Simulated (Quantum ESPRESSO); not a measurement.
# IrO2: valence-band photoemission, part 16 of 22

Wanted: projected DOS of IrO2, weighted into photoemission and X-ray emission spectra, at several levels of theory.

From the literature, measured:
- Band energy, d-band center of the valence band photoemission spectrum relative to the Fermi level: -2.78 eV (valence band photoemission, background-corrected; rutile Ir oxide reference; Centroid computed from the measured valence band spectrum; occupied states only, includes O 2p contribution, depends on background and integration range). “Sub-10-nm-sized Au@AuxIr1−x metal-core/alloy-shell nanoparticles as highly durable catalysts for acidic water splitting”, 2024, pmc:10914371.
- Spin–orbit splitting, Ir 4f core level splitting (4f5/2 - 4f7/2), approximate: 3 eV (XPS, monochromatic Al K-alpha; sintered polycrystalline pellet, fractured in vacuum; core-level 4f splitting from peak positions, not a valence band splitting). “Anomalies in the electronic structure of a 5d transition metal oxide, IrO2”, 2021, arxiv:2109.12330.

Quantum ESPRESSO 7.5; DFT, PBE, plane waves, ultrasoft GBRV pseudopotentials, scalar-relativistic (the session's first sound run).

So far. Step 15 (With LDA: bands): Of the bands kept, 4 cross the Fermi level on this path, both spins counted. Step 16 (Another Hubbard U: self-consistent run): The run ends at a pressure of 5.99 GPa, with forces up to 0.077 eV/Å.

## 17. Another Hubbard U: levels for the DOS

Level of this step: DFT, PBE+U, plane waves, ultrasoft GBRV pseudopotentials, scalar-relativistic (Quantum ESPRESSO).

The levels for the density of states are solved on the fixed potential, without another SCF cycle.

Input file nscf.in:

```
&control
  calculation = 'nscf'
  prefix = 'pes'
  outdir = './tmp'
  pseudo_dir = './pp'
  verbosity = 'high'
/
&system
  ibrav = 0
  nat = 6
  ntyp = 3
  ecutwfc = 40.0
  ecutrho = 200.0
  occupations = 'smearing'
  nbnd = 44
  smearing = 'fd'
  degauss = 0.00147
  nspin = 2
  starting_magnetization(1) = 0.04
  starting_magnetization(2) = -0.04
/
&electrons
  conv_thr = 3.6e-08
  mixing_beta = 0.3
  electron_maxstep = 120
  diago_full_acc = .true.
/
ATOMIC_SPECIES
Ir 192.2170 ir_pbe_v1.2.uspp.F.UPF
Ir1 192.2170 ir_pbe_v1.2.uspp.F.UPF
O 15.9990 o_pbe_v1.2.uspp.F.UPF
CELL_PARAMETERS angstrom
 4.505100000 0.000000000 0.000000000
 0.000000000 4.505100000 0.000000000
 0.000000000 0.000000000 3.158600000
ATOMIC_POSITIONS crystal
Ir 0.500000000 0.500000000 0.500000000
Ir1 0.000000000 0.000000000 0.000000000
O 0.807700000 0.192300000 0.500000000
O 0.692300000 0.692300000 0.000000000
O 0.192300000 0.807700000 0.500000000
O 0.307700000 0.307700000 0.000000000
K_POINTS automatic
8 8 12 0 0 0
HUBBARD (ortho-atomic)
U Ir-5d 0.8
U Ir1-5d 0.8
```

Started as:

```console
> OMP_NUM_THREADS=1 mpirun -n 4 pw.x -nk 4 -in nscf.in > nscf.out
```

The log of the run:

```text
[banner, memory and clock lines left out]
Program PWSCF v.7.5 starts

          URL

     Atomic positions and unit cell read from directory:
     ./tmp/pes.save/

     Message from routine setup:
     using ibrav=0 with symmetry is DISCOURAGED, use correct ibrav instead

     G-vector sticks info

     bravais-lattice index     =            0
     lattice parameter (alat)  =       8.5134  a.u.
     unit-cell volume          =     432.6135 (a.u.)^3
     number of atoms/cell      =            6
     number of atomic types    =            3
     number of electrons       =        54.00
     number of Kohn-Sham states=           44
     kinetic-energy cutoff     =      40.0000  Ry
     charge density cutoff     =     200.0000  Ry
     Exchange-correlation= SLA  PW   PBE  PBE
                           (   1   4   3   4   0   0   0)
     Hubbard projectors: ortho-atomic
     Hubbard parameters of DFT+U (Dudarev formulation) in eV:
     U(Ir-5d) =  0.8000
     U(Ir1-5d) =  0.8000

     Internal variables: lda_plus_u =T, lda_plus_u_kind = 0

     Internal variables: orbital_resolved =F, hub_pot_fix =F, apply_U = F

     celldm(1)=   8.513405  celldm(2)=   0.000000  celldm(3)=   0.000000
     celldm(4)=   0.000000  celldm(5)=   0.000000  celldm(6)=   0.000000

     crystal axes: (cart. coord. in units of alat)
               a(1) = (   1.000000   0.000000   0.000000 )
               a(2) = (   0.000000   1.000000   0.000000 )
               a(3) = (   0.000000   0.000000   0.701117 )

     reciprocal axes: (cart. coord. in units 2 pi/alat)
               b(1) = (  1.000000  0.000000  0.000000 )
               b(2) = (  0.000000  1.000000  0.000000 )
               b(3) = (  0.000000  0.000000  1.426296 )

     PseudoPot. # 1 for Ir read from file:
     ./pp/ir_pbe_v1.2.uspp.F.UPF
     Pseudo is Ultrasoft + core correction, Zval = 15.0
     Generated by new atomic code, or converted to UPF format
     Using radial grid of  983 points,  7 beta functions with:
                l(1) =   0
                l(2) =   0
                l(3) =   1
                l(4) =   1
                l(5) =   1
                l(6) =   2
                l(7) =   2
     Q(r) pseudized with  8 coefficients,  rinner =    1.400   1.400   1.400
                                                       1.400   1.400

     PseudoPot. # 2 for Ir read from file:
     ./pp/ir_pbe_v1.2.uspp.F.UPF
     Pseudo is Ultrasoft + core correction, Zval = 15.0
     Generated by new atomic code, or converted to UPF format
     Using radial grid of  983 points,  7 beta functions with:
                l(1) =   0
                l(2) =   0
                l(3) =   1
                l(4) =   1
                l(5) =   1
                l(6) =   2
                l(7) =   2
     Q(r) pseudized with  8 coefficients,  rinner =    1.400   1.400   1.400
                                                       1.400   1.400

     PseudoPot. # 3 for O  read from file:
     ./pp/o_pbe_v1.2.uspp.F.UPF
     Pseudo is Ultrasoft + core correction, Zval =  6.0
     Generated by new atomic code, or converted to UPF format
     Using radial grid of  737 points,  5 beta functions with:
                l(1) =   0
                l(2) =   0
                l(3) =   1
                l(4) =   1
                l(5) =   2
     Q(r) pseudized with  8 coefficients,  rinner =    0.900   0.900   0.900
                                                       0.900   0.900

     atomic species   valence    mass     pseudopotential
     Ir               15.00   192.21700     Ir( 1.00)
     Ir1              15.00   192.21700     Ir( 1.00)
     O                 6.00    15.99900     O ( 1.00)

     Starting magnetic structure
     atomic species   magnetization
     Ir              0.040
     Ir1            -0.040
     O               0.000

      8 Sym. Ops., with inversion, found

                                    s                        frac. trans.

      isym =  1     identity

 cryst.   s( 1) = (     1          0          0      )
                  (     0          1          0      )
                  (     0          0          1      )

 cart.    s( 1) = (  1.0000000  0.0000000  0.0000000 )
                  (  0.0000000  1.0000000  0.0000000 )
                  (  0.0000000  0.0000000  1.0000000 )

      isym =  2     180 deg rotation - cart. axis [0,0,1]

 cryst.   s( 2) = (    -1          0          0      )
                  (     0         -1          0      )
                  (     0          0          1      )

 cart.    s( 2) = ( -1.0000000  0.0000000  0.0000000 )
                  (  0.0000000 -1.0000000  0.0000000 )
                  (  0.0000000  0.0000000  1.0000000 )

      isym =  3     180 deg rotation - cart. axis [1,1,0]

 cryst.   s( 3) = (     0          1          0      )
                  (     1          0          0      )
                  (     0          0         -1      )

 cart.    s( 3) = (  0.0000000  1.0000000  0.0000000 )
                  (  1.0000000  0.0000000  0.0000000 )
                  (  0.0000000  0.0000000 -1.0000000 )

      isym =  4     180 deg rotation - cart. axis [1,-1,0]

 cryst.   s( 4) = (     0         -1          0      )
                  (    -1          0          0      )
                  (     0          0         -1      )

 cart.    s( 4) = (  0.0000000 -1.0000000  0.0000000 )
                  ( -1.0000000  0.0000000  0.0000000 )
                  (  0.0000000  0.0000000 -1.0000000 )

      isym =  5     inversion

 cryst.   s( 5) = (    -1          0          0      )
[...]
cart.    s( 5) = ( -1.0000000  0.0000000  0.0000000 )
[...]
isym =  6     inv. 180 deg rotation - cart. axis [0,0,1]

 cryst.   s( 6) = (     1          0          0      )
[...]
cart.    s( 6) = (  1.0000000  0.0000000  0.0000000 )
[...]
isym =  7     inv. 180 deg rotation - cart. axis [1,1,0]

 cryst.   s( 7) = (     0         -1          0      )
                  (    -1          0          0      )
                  (     0          0          1      )

 cart.    s( 7) = (  0.0000000 -1.0000000  0.0000000 )
                  ( -1.0000000  0.0000000  0.0000000 )
                  (  0.0000000  0.0000000  1.0000000 )

      isym =  8     inv. 180 deg rotation - cart. axis [1,-1,0]

 cryst.   s( 8) = (     0          1          0      )
                  (     1          0          0      )
                  (     0          0          1      )

 cart.    s( 8) = (  0.0000000  1.0000000  0.0000000 )
                  (  1.0000000  0.0000000  0.0000000 )
                  (  0.0000000  0.0000000  1.0000000 )

   Cartesian axes

[...]
29.3511  29.4325  30.5493  30.7100

     occupation numbers
     1.0000   1.0000   1.0000   1.0000   1.0000   1.0000   1.0000   1.0000
     1.0000   1.0000   1.0000   1.0000   1.0000   1.0000   1.0000   1.0000
     1.0000   1.0000   1.0000   1.0000   1.0000   1.0000   1.0000   1.0000
     1.0000   1.0000   1.0000   0.0000   0.0000   0.0000   0.0000   0.0000
     0.0000   0.0000   0.0000   0.0000   0.0000   0.0000   0.0000   0.0000
     0.0000   0.0000   0.0000   0.0000

          k = 0.0000 0.0000 0.1189 (  1844 PWs)   bands (ev):

   -36.2910 -36.2905 -36.1728 -36.1568 -36.0384 -36.0379  -7.0762  -5.8961
    -4.8955  -4.8952   4.2452   4.5076   6.0997   6.1360   6.1361   8.6033
     9.1935   9.1936   9.9209  10.5198  10.5199  11.3979  11.5076  11.6754
    11.6812  11.9463  11.9464  15.0401  15.0826  18.0191  18.0192  18.5429
    19.6382  22.8503  22.8504  24.0869  24.0903  25.9677  27.2022  27.3657
    29.0814  29.2796  30.3210  30.6092

     occupation numbers
     1.0000   1.0000   1.0000   1.0000   1.0000   1.0000   1.0000   1.0000
[...]
0.0000   0.0000   0.0000   0.0000

          k = 0.0000 0.0000 0.2377 (  1852 PWs)   bands (ev):

[...]
28.3497  29.0997  29.8996  30.3086

     occupation numbers
[...]
0.0000   0.0000   0.0000   0.0000

          k = 0.0000 0.0000 0.3566 (  1848 PWs)   bands (ev):

[...]
27.6115  28.8707  29.6864  29.8437

     occupation numbers
[...]
0.0000   0.0000   0.0000   0.0000

          k = 0.0000 0.0000 0.4754 (  1852 PWs)   bands (ev):

[...]
27.6194  28.6247  29.3020  29.3022

     occupation numbers
[...]
0.0000   0.0000   0.0000   0.0000

          k = 0.0000 0.0000 0.5943 (  1852 PWs)   bands (ev):

[...]
27.8522  28.3691  28.8076  28.8078

     occupation numbers
[...]
0.0000   0.0000   0.0000   0.0000

          k = 0.0000 0.0000-0.7131 (  1828 PWs)   bands (ev):

[...]
28.1079  28.1081  28.5772  28.5774

     occupation numbers
[...]
0.0000   0.0000   0.0000   0.0000

          k = 0.0000 0.1250 0.0000 (  1849 PWs)   bands (ev):

[...]
29.1437  29.5275  30.7341  30.7850

     occupation numbers
[...]
0.0000   0.0000   0.0000   0.0000

          k = 0.0000 0.1250 0.1189 (  1847 PWs)   bands (ev):

[...]
occupation numbers
[...]
k = 0.0000 0.1250 0.2377 (  1853 PWs)   bands (ev):

[...]
occupation numbers
[...]
k = 0.0000 0.1250 0.3566 (  1862 PWs)   bands (ev):

[...]
occupation numbers
[...]
k = 0.0000 0.1250 0.4754 (  1843 PWs)   bands (ev):

[...]
occupation numbers
[...]
k = 0.0000 0.1250 0.5943 (  1850 PWs)   bands (ev):

[...]
occupation numbers
[...]
k = 0.0000 0.1250-0.7131 (  1846 PWs)   bands (ev):

[...]
occupation numbers
[...]
k = 0.0000 0.2500 0.0000 (  1847 PWs)   bands (ev):

[...]
occupation numbers
[...]
k = 0.0000 0.2500 0.1189 (  1857 PWs)   bands (ev):

[...]
occupation numbers
[...]
k = 0.0000 0.2500 0.2377 (  1853 PWs)   bands (ev):

[...]
k = 0.0000 0.2500 0.3566 (  1856 PWs)   bands (ev):

[...]
k = 0.0000 0.2500-0.7131 (  1848 PWs)   bands (ev):

[...]
k = 0.0000 0.3750-0.7131 (  1860 PWs)   bands (ev):

[...]
k = 0.0000-0.5000 0.0000 (  1826 PWs)   bands (ev):

[...]
k = 0.0000-0.5000 0.1189 (  1828 PWs)   bands (ev):

[...]
k = 0.0000-0.5000 0.2377 (  1848 PWs)   bands (ev):

[...]
k = 0.0000-0.5000 0.3566 (  1858 PWs)   bands (ev):

[...]
k = 0.0000-0.5000 0.4754 (  1852 PWs)   bands (ev):

[...]
k = 0.0000-0.5000 0.5943 (  1862 PWs)   bands (ev):

[...]
k = 0.0000-0.5000-0.7131 (  1868 PWs)   bands (ev):

[...]
k = 0.1250 0.1250-0.7131 (  1850 PWs)   bands (ev):

[...]
k = 0.1250 0.2500-0.7131 (  1852 PWs)   bands (ev):

[...]
k = 0.1250 0.3750-0.7131 (  1858 PWs)   bands (ev):

[...]
k = 0.1250-0.5000 0.0000 (  1836 PWs)   bands (ev):

[...]
k = 0.1250-0.5000 0.1189 (  1828 PWs)   bands (ev):

[...]
k = 0.1250-0.5000 0.2377 (  1838 PWs)   bands (ev):

[...]
k = 0.1250-0.5000 0.3566 (  1852 PWs)   bands (ev):

[...]
k = 0.1250-0.5000 0.4754 (  1852 PWs)   bands (ev):

[...]
8.4627   8.4630   8.9702   8.9706  10.2776  10.2778  11.
[... cut ...]
0
[...]
k = 0.1250 0.1250-0.7131 (  1850 PWs)   bands (ev):

[...]
k = 0.1250 0.2500 0.4754 (  1854 PWs)   bands (ev):

[...]
k = 0.1250 0.2500 0.5943 (  1848 PWs)   bands (ev):

[...]
k = 0.1250 0.2500-0.7131 (  1852 PWs)   bands (ev):

[...]
k = 0.1250 0.3750 0.0000 (  1829 PWs)   bands (ev):

[...]
k = 0.1250 0.3750 0.1189 (  1843 PWs)   bands (ev):

[...]
k = 0.1250 0.3750 0.2377 (  1844 PWs)   bands (ev):

[...]
k = 0.1250 0.3750 0.3566 (  1850 PWs)   bands (ev):

[...]
occupation numbers
[...]
k = 0.1250 0.3750 0.4754 (  1859 PWs)   bands (ev):

[...]
occupation numbers
[...]
k = 0.1250 0.3750 0.5943 (  1853 PWs)   bands (ev):

[...]
occupation numbers
[...]
k = 0.1250 0.3750-0.7131 (  1858 PWs)   bands (ev):

[...]
occupation numbers
[...]
k = 0.1250-0.5000 0.0000 (  1836 PWs)   bands (ev):

[...]
28.8421  28.8421  31.7043  31.7043

     occupation numbers
[...]
0.0000   0.0000   0.0000   0.0000

          k = 0.1250-0.5000 0.1189 (  1828 PWs)   bands (ev):

[...]
28.7298  28.7299  31.0331  31.0332

     occupation numbers
[...]
0.0000   0.0000   0.0000   0.0000

          k = 0.1250-0.5000 0.2377 (  1838 PWs)   bands (ev):

[...]
28.5251  28.5251  30.3883  30.3884

     occupation numbers
[...]
0.0000   0.0000   0.0000   0.0000

          k = 0.1250-0.5000 0.3566 (  1852 PWs)   bands (ev):

[...]
28.5952  28.5953  29.7814  29.7814

     occupation numbers
[...]
1.0000   1.0000   1.0000   1.0000   1.0000   1.0000   1.0000   1.0000
     1.0000   1.0000   1.0000   1.0000   1.0000   1.0000   1.0000   1.0000
     1.0000   1.0000   0.9963   0.9961   0.0000   0.0000   0.0000   0.0000
     0.0000   0.0000   0.0000   0.0000   0.0000   0.0000   0.0000   0.0000
     0.0000   0.0000   0.0000   0.0000

          k = 0.1250-0.5000 0.4754 (  1852 PWs)   bands (ev):

   -36.2888 -36.2877 -36.2375 -36.2370 -36.0293 -36.0280  -5.8217  -5.8217
    -5.4007  -5.4007   5.7882   5.7883   6.1499   6.1499   7.0461   7.0463
     8.4628   8.4630   8.9702   8.9706  10.2776  10.2778  11.8942  11.8949
    12.4347  12.4354  14.0448  14.0454  15.7133  15.7137  18.2763  18.2765
    23.0016  23.0016  2
```

Elapsed: 77 s, on 4 MPI ranks of Arm Neoverse V2, shared host; 5.2 min of CPU time.

Numbers from this step:

* Fermi energy: 13.89 eV

(Part 16 of 22 ends here.)

[Logs are printed without paths, hosts, clocks, repeated set-up lines and the standing remarks that a program may print on its own settings, such as how far it seeks lower states.]

[Hosts, paths, dates, database ids (printed as entryN), source tags and the programs' standing remarks are cut or masked in the printed files.]

[Maps of the electrostatic potential energy from the unnamed code leave out the sawtooth potential of an applied field or a dipole correction, so their vacuum need not be flat; work functions include it.]

[Peak lists hold at most the 14 tallest peaks of each spectrum; further lines can be left out.]
